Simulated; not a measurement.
# MoP (P-6m2): phonons up a ladder of methods, part 3 of 3

Wanted: the same phonon run on MoP (P-6m2) at several levels of theory.

DFT PBEsol, scalar-relativistic, plane waves, PAW (the session's first sound run).

So far, highest optical mode at the zone centre (no LO-TO term) (cm⁻¹): step 4 (phonons at this level, level PBEsol, PAW) 411; step 6 (LDA, PAW, cell volume -1.5 %) 416; step 8 (PBE, PAW, cell volume +2.9 %) 397.

## (9) Relaxation at the next level, level PBE+D3(BJ), PAW, dispersion d3bj

PBE is the common GGA; it tends to give cells a little large. A dispersion correction is added, which pulls weakly bound parts together and so changes the cell and the soft modes. The cell is relaxed at this level first, starting from the base cell; the level goes from PBEsol, PAW to PBE+D3(BJ), PAW. More than one thing changes, so a shift can't be laid on one alone.

This step: DFT PBE+D3(BJ), scalar-relativistic, plane waves, PAW.

File input.yaml:

```yaml
crystal:
  lattice:
    - [3.2063548043, 0.0, 0.0]
    - [-1.6031774021, 2.7767847141, 0.0]
    - [0.0, 0.0, 3.1735656132]
  atoms:
    - { symbol: Mo, position: [0.0, 0.0, 0.0] }
    - { symbol: P, position: [0.3333333333, 0.6666666667, 0.5] }
kpoints:
  mp_grid: { grid: [15, 15, 16] }
hamiltonian:
  xc: pbe
  dispersion: d3bj
scf:
  occupations: { method: methfessel_paxton, width: 0.2 }
output:
  forces: true
  stress: true
  eigenvalues: true
relax:
  adjacent_minimum: "off"
  f_tol: 0.001
  max_steps: 60
  cell: { stress_tol: 0.01 }
```

Started as:

```console
$ dft run input.yaml --threads 4 --pin off --max-ram 14336MiB --backend cpu --events-out ev --progress --plain --runs-dir out
```

Numbers of over 12 decimals in the logs are rounded to 6 here.

The program printed:

```text
[...]
Crystal: 2 atoms, lattice volume = 28.255 Å³
Basis set: ecut = 420 eV, 551 PW (Γ), exchange–correlation on 48×48×48 points (8 copies of the dense FFT grid, shifted against one another)
Bands: 14, of which v1, the nominal top of the filled ones, is band 10 counted from 1 (9 counted from 0)
Symmetry: 12 space group operations
[...]
k-points: 243 of 3600 (time reversal used)
[...]
k-point 242: bands = [... 6 lower, 11.9088, 14.4199, 16.3223, 19.2829, 21.1368, 22.0258, 22.0419, 22.7534]
--- Relaxed structure (5 steps of the walk, 5 accepted, 1 SCFs on fresh bases) ---
[...]
cell:  # Å, volume = 28.1323 Å³
    - [3.198704, -2.879851760352105e-11, 0.0]
    - [-1.599352, 2.770159, 0.0]
    - [0.0, 0.0, 3.174869]
  atoms:
    - { symbol: Mo, position: [0, -3.7007434155248937e-17, 0.0] }
    - { symbol: P, position: [0.333333, 0.666667, 0.500000] }
[key lines of the parts left out:]
SCF converged after 4 iterations
Free energy (F): -5714.330307 eV
Fermi energy:    17.673844 eV
P = ⅓ Tr σ = -0.0006 GPa (-0.006 kbar)
```

It took 14 s on 4 threads of Arm Neoverse V1, shared host; peak memory 0.45 GiB; 53 s of CPU time.

Step by step:

```csv
step,energy less that of the first step (eV),largest force component (eV/Å),pressure (GPa),volume (Å³)
1,0.0000,0.0000,-0.93,28.26
2,-0.0002,0.0000,0.32,28.07
3,-0.0005,0.0000,-0.06,28.14
4,-0.0005,0.0000,-0.01,28.13
5,-0.0005,0.0000,0.00,28.13
6*,-0.0005,0.0000,0.00,28.13
```

Relaxation steps marked * repeat the geometry before them on a plane-wave basis chosen anew for their cell, so energy and pressure can jump there.

The run keeps the 12 symmetry operations that it works with, so distortions that break them were not tested.

```csv
"conventional cell, symmetrised",before,after,change
a (Å),3.206,3.199,-0.2 %
b (Å),3.206,3.199,-0.2 %
c (Å),3.174,3.175,+0.0 %
volume (Å³/atom),14.13,14.07,-0.4 %
```

The relaxed structure:

```xyz
2
Lattice="3.1987 0.0000 0.0000 -1.5994 2.7702 0.0000 0.0000 0.0000 3.1749" Properties=species:S:1:pos:R:3 pbc="T T T"
Mo    0.0000    0.0000    0.0000
P     0.0000    1.8468    1.5874
```

The volume is 14.07 Å³/atom, -0.4 % against the base level.

The cell shrank by 0.4 % in volume.

## (10) Phonons at this level, level PBE+D3(BJ), PAW, dispersion d3bj

Phonons at this level's own cell.

input.yaml, the sections that differ from step 9:

```yaml
crystal:
  lattice:
    - [3.1987042789, 0.0, 0.0]
    - [-1.5993521394, 2.7701591647, 0.0]
    - [0.0, 0.0, 3.1748690132]
  atoms:
    - { symbol: Mo, position: [0.0, 0.0, 0.0] }
    - { symbol: P, position: [0.3333333333, 0.6666666667, 0.5] }
output:
  eigenvalues: true
phonons:
  method: dfpt
# kpoints, hamiltonian, scf: as in step 9
# relax: removed
```

The program printed:

```text
[...]
Crystal: 2 atoms, lattice volume = 28.132 Å³
Basis set: ecut = 420 eV, 551 PW (Γ), exchange–correlation on 48×48×48 points (8 copies of the dense FFT grid, shifted against one another)
Bands: 14, of which v1, the nominal top of the filled ones, is band 10 counted from 1 (9 counted from 0)
Symmetry: 12 space group operations
k-points: 576 of 3600 (irreducible under 4 space group operations, time reversal used)
[...]
ASR residual: 1.589e-5 → 0.000e0 eV/Å²; symmetrization residual: 4.279e-6 eV/Å²
  pairwise dispersion correction: d3bj (s6 = 1.0, s8 = 0.7875, a1 = 0.4289, a2_bohr = 4.4407), with the weights of each atom's references fixed at the reference crystal's, and the forces and stress that the weights' published response gives there kept as a pressure on the atom's counted neighbours (hamiltonian.dispersion)
  ASR residual per site (eV/Å²): 1.55e-5 1.59e-5
  Γ frequencies (cm⁻¹): 0.00 0.00 0.00 414.45 414.45 418.95
[...]
[key lines of the parts left out:]
SCF converged after 8 iterations
Free energy (F): -5714.330307 eV
Fermi energy:    17.673845 eV
```

Wall time 25 s (4 threads); peak memory 0.89 GiB; 93 s of CPU time.

Patterns of degenerate modes are one choice out of their space. Modes at Γ, with each element's share of the kinetic energy:

```csv
mode,frequency (cm⁻¹),symmetry,Mo %,P %
1,0.0,acoustic,76,24
2,0.0,acoustic,76,24
3,0.0,acoustic,76,24
4,414.4,E',24,76
5,414.4,E',24,76
6,418.9,A2'',24,76
```

The highest optical mode at the zone centre (no LO-TO term) is 418.9 cm⁻¹, +7.6 cm⁻¹ against the base run, at a volume -0.4 % from the base. Acoustic zeros apart, the lowest mode solved is real, 414 cm⁻¹.

## (11) Comparing the runs

Times are for 4 threads of Arm Neoverse V1, shared host. Results by setting:

```csv
no.,level,highest optical mode at the zone centre (no LO-TO term) (cm⁻¹),volume per atom (Å³),lowest optical zone-centre mode (cm⁻¹),time,memory (GiB)
1,"PBEsol, PAW",411.3,14.13,410.1,24 s,0.89
2,"LDA, PAW",415.9,13.92,414.9,25 s,0.88
3,"PBE, PAW",397.0,14.53,393.1,25 s,0.91
4,"PBE+D3(BJ), PAW",418.9,14.07,414.4,25 s,0.89
```

## (12) The ladder

All rungs together, with their cost.

Cost is the CPU time of the rung's last relaxation and its phonon run. Ladder, by row:

```csv
level,volume (Å³/atom),gap on mesh (eV),highest optical mode at Γ (cm⁻¹),"lowest solved mode, acoustic zeros apart (cm⁻¹)",highest frequency (cm⁻¹),zero-point energy (eV/cell),mean ε∞,core-minutes
"PBEsol, PAW",14.13,0,411.3,410.1,–,–,–,2.1
"LDA, PAW",13.92,0,415.9,414.9,–,–,–,2.3
"PBE, PAW",14.53,0,397,393.1,–,–,–,2.5
"PBE+D3(BJ), PAW",14.07,0,418.9,414.4,–,–,–,2.4
```

## (13) Outcome

| Quantity | Value |
| --- | --- |
| highest optical mode at the zone centre (no LO-TO term), PBEsol, PAW | 411 cm⁻¹ |
| highest optical mode at the zone centre (no LO-TO term), LDA, PAW | 416 cm⁻¹ |
| highest optical mode at the zone centre (no LO-TO term), PBE, PAW | 397 cm⁻¹ |
| highest optical mode at the zone centre (no LO-TO term), PBE+D3(BJ), PAW | 419 cm⁻¹ |

**Reading.** Across the rungs the highest optical mode at the zone centre (no LO-TO term) spans 397 cm⁻¹ (PBE, PAW) to 419 cm⁻¹ (PBE+D3(BJ), PAW), a spread of 5.3 % of the base value, while the cell spans 13.92 (LDA, PAW) to 14.53 Å³/atom (PBE, PAW). The phonon runs cost from 91 s (PBEsol, PAW) to 95 s (PBE, PAW) of CPU time. The lowest optical mode at Γ spans 393 cm⁻¹ (PBE, PAW) to 415 cm⁻¹ (LDA, PAW). With no gap, or one that is small against the smearing, the frequencies hang on the k mesh and the smearing, most of all near Kohn anomalies. The phonon runs are without spin polarisation, although the cell has an odd electron count. In the phonons the program treats the change of the C6 weights of the dispersion term with coordination only in part. These are harmonic frequencies at zero temperature: anharmonic shifts, linewidths and thermal expansion are left out.

[Logs are printed without paths, hosts, clocks, repeated set-up lines and the standing remarks that a program may print on its own settings, such as how far it seeks lower states.]

[Hosts, paths, dates, database ids (printed as entryN), source tags and the programs' standing remarks are cut or masked in the printed files.]
